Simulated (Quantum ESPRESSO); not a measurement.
**DyTe: parallel and opposed starts**

Wanted: the moments of DyTe and the energy of each order that was tried.

Program: Quantum ESPRESSO 7.5. Level of theory: PBE with U = 6 eV on Dy f (atomic projectors); plane waves with SSSP 1.3 efficiency PBE potentials, no spin-orbit coupling. Results are calculated unless marked as measured.

This is a report of a sequence of runs, with most program output left out.

**1. Starting point**

Symmetry: Fm-3m, No. 225, cubic system. Conventional cell: a = 6.092 Å, b = 6.092 Å, c = 6.092 Å, α = 90.00°, β = 90.00°, γ = 90.00°. Dy has 6 Te at 3.05 Å nearest. Te has 6 Dy at 3.05 Å nearest. Farther neighbours and most contacts between anions are not listed.

The cell comes from the Crystallography Open Database.

**2. Start 1: ferro +**

The signs are those of the starting moments on the seeded atoms, the atoms that are given a moment.

Contents of pw.in:

```
&CONTROL
  calculation = 'scf'
  prefix = 'pwscf'
  outdir = './tmp'
  pseudo_dir = './pseudo'
  disk_io = 'nowf'
  tprnfor = .true.
  tstress = .true.
/
&SYSTEM
  ibrav = 0
  celldm(1) = 8
  nat = 2
  ntyp = 2
  ecutwfc = 50
  ecutrho = 400
  nbnd = 22
  occupations = 'smearing'
  smearing = 'fd'
  degauss = 0.00367493
  nspin = 2
  starting_magnetization(1) = 0.25
  starting_magnetization(2) = 0
/
&ELECTRONS
  conv_thr = 4d-09
  electron_maxstep = 150
  mixing_beta = 0.3
/
ATOMIC_SPECIES
Dy    162.5000 Dy.paw.z_20.atompaw.wentzcovitch.v1.2.upf
Te    127.6000 Te_pbe_v1.uspp.F.UPF
CELL_PARAMETERS alat
   0.0000000000000    0.7195132219513    0.7195132219513
   0.7195132219513    0.0000000000000    0.7195132219513
   0.7195132219513    0.7195132219513    0.0000000000000
ATOMIC_POSITIONS crystal
Dy      0.0000000000    0.0000000000    0.0000000000
Te      0.5000000000    0.5000000000    0.5000000000
K_POINTS automatic
6 6 6 0 0 0
HUBBARD {atomic}
U Dy-4f 6.0000
```

The run is started by

```console
OMP_NUM_THREADS=1 mpirun -n 2 pw.x -nk 2 -in pw.in > pw.out
```

It took 1.7 min on 2 MPI ranks of Arm Neoverse N1, shared host; peak memory 0.66 GiB.

Spin moment in the atom's sphere by atom:

```tsv
atom	spin moment in the atom's sphere (μB)
Dy1	4.18
Te2	-0.02
```

Read from the output:

| Item | Value |
| --- | --- |
| smearing term TS | 0.01280 eV |
| pressure | 8.788 GPa |
| magnetization | 4.145 μB |
| absolute magnetization | 4.252 μB |
| final state | ferromagnetic |

Spin density in the ac plane of the conventional cell at fractional y = 0.000, with atoms of Dy and Te within 0.2 Å of it.

Values in e/Å³, 9 rows by 16 columns, each cell a mean:
```
3.0 1.4 0.1 0.0 0.0 0.0 0.0 0.0 0.0 0.0 0.0 0.0 0.0 0.0 0.6 2.5
0.0 0.0 0.0 0.0 0.0 0.0 0.0 0.0 0.0 0.0 0.0 0.0 0.0 0.0 0.0 0.0
0.0 0.0 0.0 0.0 0.0 0.0 0.0 0.0 0.0 0.0 0.0 0.0 0.0 0.0 0.0 0.0
0.0 0.0 0.0 0.0 0.0 0.0 0.4 1.4 1.6 0.8 0.1 0.0 0.0 0.0 0.0 0.0
0.0 0.0 0.0 0.0 0.0 0.0 0.9 4.3 5.4 2.2 0.1 0.0 0.0 0.0 0.0 0.0
0.0 0.0 0.0 0.0 0.0 0.0 0.2 0.6 0.6 0.4 0.0 0.0 0.0 0.0 0.0 0.0
0.0 0.0 0.0 0.0 0.0 0.0 0.0 0.0 0.0 0.0 0.0 0.0 0.0 0.0 0.0 0.0
0.1 0.1 0.0 0.0 0.0 0.0 0.0 0.0 0.0 0.0 0.0 0.0 0.0 0.0 0.1 0.1
4.5 1.9 0.1 0.0 0.0 0.0 0.0 0.0 0.0 0.0 0.0 0.0 0.0 0.0 0.8 3.6
```
Columns run along a (6.1 Å), rows up along c (6.1 Å), edges of the conventional cell, whose origin can differ from the input's. Atoms in or near the plane, at fractional coordinates: Dy at (0.00, 0.00), Dy at (0.50, 0.50), Te at (0.50, 0.00), Te at (0.00, 0.50).

Valence density in the ac plane of the conventional cell at fractional y = 0.000, with atoms of Dy and Te within 0.2 Å of it. It is the smooth field of the valence electrons, not physical close to the nuclei.

Ten steps, logarithmic in the rise over the least value, from '_' (0 e/Å³) to '@' (17 e/Å³), each cell a mean:
```
@@%%++::..::::......::::....--##@@
##**--..__..::::::::::::..__::==##
==::..____....::::::::..______::--
....__________........__________..
....__________......__________....
::::....____..::----..______..::::
::::::..__..--**##**==..__..::::::
....::::..::++%%@@@@**--....::::..
....::::..::++%%@@@@##--....::::..
..::::::....==##%%%%**::....::::..
::::::..____::==++++--..____..::::
::::..________..::::..______....::
....__________......____________..
::..________..::::::....______..::
++==::____..::::::::::..____..--++
%%##==....::::::....::::....::**%%
@@%%++::..::::......::::....==##@@
```
Columns run along a (6.1 Å), rows up along c (6.1 Å), edges of the conventional cell, whose origin can differ from the input's. Atoms in or near the plane, at fractional coordinates: Dy at (0.00, 0.00), Dy at (0.50, 0.50), Te at (0.50, 0.00), Te at (0.00, 0.50).

**3. Start 2: antiferro q=(0,1/2,1/2) +−**

This order needs a doubled cell of 4 atoms. The wavevector q is in fractions of the reciprocal vectors of the crystal's primitive cell, as the cells of these inputs are built from it; moments change sign between cells as cos(2π q·R).

Contents of pw.in:

```
&CONTROL
  calculation = 'scf'
  prefix = 'pwscf'
  outdir = './tmp'
  pseudo_dir = './pseudo'
  disk_io = 'nowf'
  tprnfor = .true.
  tstress = .true.
/
&SYSTEM
  ibrav = 0
  celldm(1) = 8
  nat = 4
  ntyp = 3
  ecutwfc = 50
  ecutrho = 400
  nbnd = 35
  occupations = 'smearing'
  smearing = 'fd'
  degauss = 0.00367493
  nspin = 2
  starting_magnetization(1) = 0.25
  starting_magnetization(2) = -0.25
  starting_magnetization(3) = 0
/
&ELECTRONS
  conv_thr = 8d-09
  electron_maxstep = 150
  mixing_beta = 0.3
/
ATOMIC_SPECIES
Dy1   162.5000 Dy.paw.z_20.atompaw.wentzcovitch.v1.2.upf
Dy2   162.5000 Dy.paw.z_20.atompaw.wentzcovitch.v1.2.upf
Te    127.6000 Te_pbe_v1.uspp.F.UPF
CELL_PARAMETERS alat
   0.0000000000000    0.7195132219513    0.7195132219513
   1.4390264439025    0.0000000000000    1.4390264439025
   1.4390264439025    0.7195132219513    0.7195132219513
ATOMIC_POSITIONS crystal
Dy1     0.0000000000    0.0000000000    0.0000000000
Dy2     0.0000000000    0.5000000000    0.0000000000
Te      0.5000000000    0.0000000000    0.5000000000
Te      0.5000000000    0.5000000000    0.5000000000
K_POINTS automatic
6 3 6 0 0 0
HUBBARD {atomic}
U Dy1-4f 6.0000
U Dy2-4f 6.0000
```

Run time: 58 min. Hardware: 2 MPI ranks; peak memory 1.3 GiB.

Residual by cycle:

cycle, log10 residual and a bar from the least value:
```
        1        2.2 ##############################
       14        1.7 ###########################
       27        1.4 #########################
       40       -1.8 #
       53       -1.9 #
       66       -1.7 ##
       79       -1.8 ##
       92       -2.0 
      105       -1.8 #
      118       -1.5 ###
      131       -1.6 ###
      144       -1.9 #
```

The run was cut off at its time limit.

After 144 cycles the residual stands at 0.012.

**4. Start 3: antiferro q=(0,0,1/2) +−**

This order needs a doubled cell of 4 atoms.

pw.in: that of step 3 with these lines changed.

```diff
@@ -36,11 +36,11 @@
    0.0000000000000    0.7195132219513    0.7195132219513
-   1.4390264439025    0.0000000000000    1.4390264439025
-   1.4390264439025    0.7195132219513    0.7195132219513
+   0.7195132219513    0.0000000000000    0.7195132219513
+   1.4390264439025    1.4390264439025    0.0000000000000
 ATOMIC_POSITIONS crystal
 Dy1     0.0000000000    0.0000000000    0.0000000000
-Dy2     0.0000000000    0.5000000000    0.0000000000
-Te      0.5000000000    0.0000000000    0.5000000000
-Te      0.5000000000    0.5000000000    0.5000000000
+Dy2     0.0000000000    0.0000000000    0.5000000000
+Te      0.5000000000    0.5000000000    0.2500000000
+Te      0.5000000000    0.5000000000    0.7500000000
 K_POINTS automatic
-6 3 6 0 0 0
+6 6 3 0 0 0
 HUBBARD {atomic}
```

Elapsed: 39 min, on 2 MPI ranks; peak memory 1.3 GiB.

Residual by cycle:

cycle, log10 residual and a bar from the least value:
```
        1        2.2 ############################
       11        2.4 #############################
       22        2.5 ##############################
       32        0.4 ################
       42        0.3 ###############
       52       -1.7 ##
       63       -1.2 ######
       73       -1.2 #####
       83       -1.5 ####
       93       -2.0 
      104       -1.6 ###
      114       -2.1
```

The run was cut off at its time limit.

After 114 cycles the residual stands at 0.0086.

**5. Occupations of the corrected shells in the lowest state**

Occupations of the Hubbard shells:

```tsv
block	type	shell	spin	electrons	occupation numbers
1	Dy	4f	up	6.983	0.995 0.995 0.995 0.999 0.999 0.999 1.000
1	Dy	4f	down	2.796	0.000 0.001 0.001 0.001 0.931 0.931 0.931
```

**6. What came out**

| Property | Result |
| --- | --- |
| state of the parallel start | ferromagnetic (from ferro +) |
| largest site moment | 4.18 μB |

What this shows: No opposed start converged, so the orders are not ranked. Open 4f shells have many stationary orbital fillings, so the state need not be the lowest, and spin-only moments miss the orbital part.

[Logs and program files are shortened in this print: banners, set-up blocks, solver, clock and traceback lines can be left out without a mark of their own.]

[Logs are printed without paths, hosts, clocks, repeated set-up lines and the standing remarks that a program may print on its own settings, such as how far it seeks lower states.]

[Hosts, paths, dates, database ids (printed as entryN), source tags and the programs' standing remarks are cut or masked in the printed files.]

[Where a cell is said to come from a database of computed structures, the database is the Materials Project.]
